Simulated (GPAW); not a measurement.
# How little is enough? Convergence of the optics of GaP

Aim: the k-mesh of the sum at mesh points that the static response and the spectrum of GaP need.

Main program and level: GPAW 26.7.0; DFT, PBE, plane-wave PAW (GPAW data sets), scalar-relativistic, RPA, optical limit.

## 1. Starting point

The structure is cubic, space group F-43m (No. 216). The conventional cell has a = 5.451 Å, b = 5.451 Å, c = 5.451 Å, α = 90.00°, β = 90.00°, γ = 90.00°. Nearest to Ga lie 4 P at 2.36 Å. Nearest to P lie 4 Ga at 2.36 Å. Farther neighbours are not listed.

Coordinates:

```xyz
2
Lattice="0.0000 2.7252 2.7252 2.7252 0.0000 2.7252 2.7252 2.7252 0.0000" Properties=species:S:1:pos:R:3 pbc="T T T"
Ga    0.0000    0.0000    0.0000
P     4.0879    4.0879    4.0879
```

## 2. Bands on a coarser mesh, 5×5×5

The response needs many more empty bands than the density does.

nscf.py

```python
from ase.dft.bandgap import bandgap
from gpaw import GPAW, FermiDirac

calc = GPAW('gs.gpw').fixed_density(kpts={'size': (5, 5, 5), 'gamma': True}, nbands=34, convergence={'bands': 28},
                                    occupations=FermiDirac(0.001), txt='nscf.txt')
print('gap (eV)', bandgap(calc, output=None)[0])
print('direct gap (eV)', bandgap(calc, direct=True, output=None)[0])
print('top band over the Fermi level (eV)', min(calc.get_eigenvalues(kpt=k)[27] for k in range(len(calc.get_ibz_k_points()))) - calc.get_fermi_level())
calc.write('full.gpw', mode='all')
```

Run with:

```
> OMP_NUM_THREADS=1 python nscf.py
```

Numbers of over 12 decimals in the logs are rounded to 6 here.

Log:

```text
Diagonalizing LCAO Hamiltonian
Converting LCAO to pw mode
convergence criteria:
- Maximum integral of absolute [eigenst]ate change: 4e-08 eV^2 / valence electron
maximum number of iterations: 150

SCF iterations
|iter     |      energy | eigst |  dens |
|iter:   1||             | +3.62 |       |
|iter:   2||             | +1.85 |       |
|iter:   3||             | -0.23 |       |
[...]
|iter:   7||             | -6.54 |       |
|iter:   8||             | -7.31 |       |
|iter:   9||             | -8.01c|       |
SCF steps: 9
  __  _  _
 | _ |_)|_||  |
 |__||  | ||/\| - 26.7.0

Versions:
  Python: 3.12.14
  ASE:    3.29.0
  Numpy:  2.5.5
  Scipy:  1.18.1
  Libxc:  7.0.0

Input parameters:
  mode=PW(ecut=550.0),
  convergence={'bands': 28},
  gpts=array([21, 21, 21]),
  kpts=MonkhorstPack(size=(5, 5, 5), gamma=True),
  maxiter=150,
  nbands=34,
  occupations=Occupations(name='fermi-dirac', width=0.001, fixmagmom=False),
  parallel={},
  xc=XC(name='PBE')

--- standard output ---
gap (eV) 1.629785
direct gap (eV) 1.894894
top band over the Fermi level (eV) 29.647417
```

Run time: 9.6 s. Hardware: 1 thread of Arm Neoverse V1, shared host; peak memory 0.14 GiB.

## 3. Spectrum

The spectrum is a sum over the zone, so the mesh is the first thing to converge.

df.py

```python
from gpaw.response.df import DielectricFunction

df = DielectricFunction('full.gpw', frequencies={'type': 'nonlinear', 'domega0': 0.03, 'omega2': 8},
                        ecut=70,
                        eta=0.12,
                        nbands=28,
                        txt='df.txt')
for direction in ['x']:
    df.get_dielectric_function(xc='RPA', direction=direction, filename=f'df_{direction}.csv')
```

Run with:

```
> OMP_NUM_THREADS=1 python df.py
```

Log:

```text
Using integrator: PointIntegrator
NonLinearFrequencyDescriptor(from 0.000 to 46.548 eV, 456 points)
Nonperiodic BCs:  [False False False]
Using integrator: PointIntegrator
NonLinearFrequencyDescriptor(from 0.000 to 46.548 eV, 456 points)
Nonperiodic BCs:  [False False False]

Calculating chi0 body with:
    Ground state adapter containing:
    Number of spins: 1
    Number of kpoints: 125
    Number of irreducible kpoints: 10
    Number of completely occupied states: 4
    Number of partially occupied states: 4

    Linear response parametrization:
    q_c: [0.0, 0.0, 0.0]
[...]
Calculating chi0 optical extensions with:
    Ground state adapter containing:
    Number of spins: 1
    Number of kpoints: 125
    Number of irreducible kpoints: 10
    Number of completely occupied states: 4
    Number of partially occupied states: 4

    Linear response parametrization:
    Number of frequency points: 456
    Planewave cutoff: 70.0
    Number of bands: 28
    Number of planewaves: 59
    Broadening (eta): 0.12
Integrating chi0 head and wings.

Symmetries of q_c:
    Direct symmetries (Uq -> q): 24
    Indirect symmetries (TUq -> q): 24
In total 48 allowed symmetries.

10 groups of equivalent kpoints. 92.0% reduction.

Integral kind: spectral function wings
```

Wall time 3.7 s (1 thread); peak memory 0.26 GiB.

The Im ε, E ∥ x has structure finer than the step of the table below, so its rows give means over 0.25 eV, whole bins alone (the curve runs from 0 to 14.0 eV). Peaks (eV: height): 1.912: 10.2, 2.898: 49.5, 4.516: 53.7.

Sum at mesh points, not converged in k; values under the direct gap are tails of Lorentzian lines. Im ε, E ∥ x against photon energy; means over each step:

| photon energy (eV) | Im ε, E ∥ x |
| --- | --- |
| 0.25 | 0.0704 |
| 0.50 | 0.149 |
| 0.75 | 0.249 |
| 1.00 | 0.394 |
| 1.25 | 0.655 |
| 1.50 | 1.34 |
| 1.75 | 5.09 |
| 2.00 | 7.08 |
| 2.25 | 3.29 |
| 2.50 | 5.89 |
| 2.75 | 27.1 |
| 3.00 | 29.7 |
| 3.25 | 6.85 |
| 3.50 | 4.28 |
| 3.75 | 8.06 |
| 4.00 | 16.6 |
| 4.25 | 22.9 |
| 4.50 | 44.6 |
| 4.75 | 20.4 |
| 5.00 | 11.9 |
| 5.25 | 11.1 |
| 5.50 | 4.56 |
| 5.75 | 6.24 |
| 6.00 | 7.79 |
| 6.25 | 2.90 |
| 6.50 | 1.96 |
| 6.75 | 3.17 |
| 7.00 | 3.79 |
| 7.25 | 3.02 |
| 7.50 | 2.61 |
| 7.75 | 3.85 |
| 8.00 | 3.40 |
| 8.25 | 4.77 |
| 8.50 | 5.57 |
| 8.75 | 4.34 |
| 9.00 | 3.06 |
| 9.25 | 3.47 |
| 9.50 | 3.03 |
| 9.75 | 1.86 |
| 10.00 | 0.890 |
| 10.25 | 0.788 |
| 10.50 | 0.634 |
| 10.75 | 0.504 |
| 11.00 | 0.535 |
| 11.25 | 0.838 |
| 11.50 | 0.978 |
| 11.75 | 1.38 |
| 12.00 | 1.16 |
| 12.25 | 0.891 |
| 12.50 | 0.908 |
| 12.75 | 0.605 |
| 13.00 | 0.418 |
| 13.25 | 0.698 |
| 13.50 | 0.623 |
| 13.75 | 0.423 |

## 4. K-mesh of the sum at mesh points

A plain sum over mesh points converges slowly, because sharp features of the joint density of states are sampled at few places.

df.py is that of step 3.

Each run of this series follows a band step on its own mesh, and only the first axis is run.

| k-mesh of the sum at mesh points | electronic dielectric constant ε∞, mean over x, y and z (by symmetry where fewer were run) | against the last (%) | curve against the last (%) | time | memory (GiB) |
| --- | --- | --- | --- | --- | --- |
| 5×5×5 | 13.39 | +43.18 | 67.1 | 13 s | 0.26 |
| 6×6×6 | 11.58 | +23.84 | 52.4 | 18 s | 0.26 |
| 8×8×8 | 10.07 | +7.72 | 31.8 | 30 s | 0.26 |
| 9×9×9 | 9.771 | +4.47 | 22.7 | 35 s | 0.27 |
| 11×11×11 | 9.495 | +1.52 | 21.4 | 52 s | 0.27 |
| 15×15×15 | 9.368 | +0.15 | 13.1 | 1.8 min | 0.28 |
| 18×18×18 | 9.353 | +0.00 | 0.0 | 2.8 min | 0.29 |

The curve's departure is the area between Im ε of a run and of the last, over the area under the last, as far as both reach. Times are for 1 thread of Arm Neoverse V1, shared host, the bands' step included.

The Im ε has structure finer than the step of the table below, so its rows give means over 0.25 eV, whole bins alone (the curve runs from 0 to 14.0 eV). Peaks (eV: height): 5×5×5 1.912: 10.2, 2.898: 49.5, 4.516: 53.7; 9×9×9 2.859: 15.1, 4.470: 27.0, 5.867: 16.6; 18×18×18 4.470: 22.2, 4.793: 22.5.

The runs together. Im ε against photon energy; means over each step:

| photon energy (eV) | 5×5×5 | 9×9×9 | 18×18×18 |
| --- | --- | --- | --- |
| 0.25 | 0.0704 | 0.0348 | 0.0293 |
| 0.50 | 0.149 | 0.0723 | 0.0605 |
| 0.75 | 0.249 | 0.117 | 0.0959 |
| 1.00 | 0.394 | 0.174 | 0.139 |
| 1.25 | 0.655 | 0.261 | 0.196 |
| 1.50 | 1.34 | 0.442 | 0.285 |
| 1.75 | 5.09 | 1.21 | 0.493 |
| 2.00 | 7.08 | 1.66 | 0.831 |
| 2.25 | 3.29 | 1.40 | 1.56 |
| 2.50 | 5.89 | 3.66 | 2.50 |
| 2.75 | 27.1 | 11.4 | 5.64 |
| 3.00 | 29.7 | 9.26 | 8.75 |
| 3.25 | 6.85 | 6.34 | 10.1 |
| 3.50 | 4.28 | 9.40 | 11.2 |
| 3.75 | 8.06 | 11.3 | 9.73 |
| 4.00 | 16.6 | 15.3 | 11.9 |
| 4.25 | 22.9 | 17.0 | 17.2 |
| 4.50 | 44.6 | 24.2 | 21.1 |
| 4.75 | 20.4 | 14.4 | 20.9 |
| 5.00 | 11.9 | 10.4 | 14.3 |
| 5.25 | 11.1 | 8.27 | 9.25 |
| 5.50 | 4.56 | 9.85 | 10.2 |
| 5.75 | 6.24 | 15.0 | 11.3 |
| 6.00 | 7.79 | 13.6 | 9.42 |
| 6.25 | 2.90 | 7.39 | 7.27 |
| 6.50 | 1.96 | 6.05 | 5.79 |
| 6.75 | 3.17 | 4.83 | 5.59 |
| 7.00 | 3.79 | 4.41 | 5.69 |
| 7.25 | 3.02 | 4.08 | 4.38 |
| 7.50 | 2.61 | 3.12 | 3.26 |
| 7.75 | 3.85 | 2.26 | 2.85 |
| 8.00 | 3.40 | 2.38 | 3.03 |
| 8.25 | 4.77 | 2.75 | 2.68 |
| 8.50 | 5.57 | 2.84 | 2.44 |
| 8.75 | 4.34 | 2.59 | 2.32 |
| 9.00 | 3.06 | 2.71 | 2.27 |
| 9.25 | 3.47 | 2.47 | 2.10 |
| 9.50 | 3.03 | 2.46 | 1.90 |
| 9.75 | 1.86 | 1.49 | 1.81 |
| 10.00 | 0.890 | 0.941 | 1.75 |
| 10.25 | 0.788 | 1.12 | 1.54 |
| 10.50 | 0.634 | 1.51 | 1.36 |
| 10.75 | 0.504 | 1.68 | 1.34 |
| 11.00 | 0.535 | 1.58 | 1.25 |
| 11.25 | 0.838 | 0.984 | 1.10 |
| 11.50 | 0.978 | 0.884 | 0.967 |
| 11.75 | 1.38 | 0.895 | 0.881 |
| 12.00 | 1.16 | 0.819 | 0.818 |
| 12.25 | 0.891 | 0.722 | 0.787 |
| 12.50 | 0.908 | 0.680 | 0.732 |
| 12.75 | 0.605 | 0.731 | 0.674 |
| 13.00 | 0.418 | 0.597 | 0.616 |
| 13.25 | 0.698 | 0.524 | 0.548 |
| 13.50 | 0.623 | 0.549 | 0.526 |
| 13.75 | 0.423 | 0.540 | 0.517 |

From 15×15×15 on, the result stays within 1 % of the last run, at 63 % of its time. The curve still moves by 13 % between the last two runs.

## 5. Outcome

* k-mesh of the sum at mesh points: 15×15×15 (9.368, 1.8 min)

In words: Settings that hold the static response within 1 %: k-mesh of the sum at mesh points: 15×15×15. The cheapest run is off by 43.2 %. The other settings weren't varied here. Convergence concerns the numerics only. Excitons and phonon-assisted transitions are missing; PBE gaps are as a rule too small, which pulls the onset down and ε∞ up. In the base run the sum runs over mesh points 0.40 Å⁻¹ apart with no interpolation, so peaks are partly noise of the mesh, and static values can be far off.

[Machine, clock and banner lines and Python warnings are left out of the logs.]

[Logs are printed without paths, hosts, clocks, repeated set-up lines and the standing remarks that a program may print on its own settings, such as how far it seeks lower states.]

[Hosts, paths, dates, database ids (printed as entryN), source tags and the programs' standing remarks are cut or masked in the printed files.]
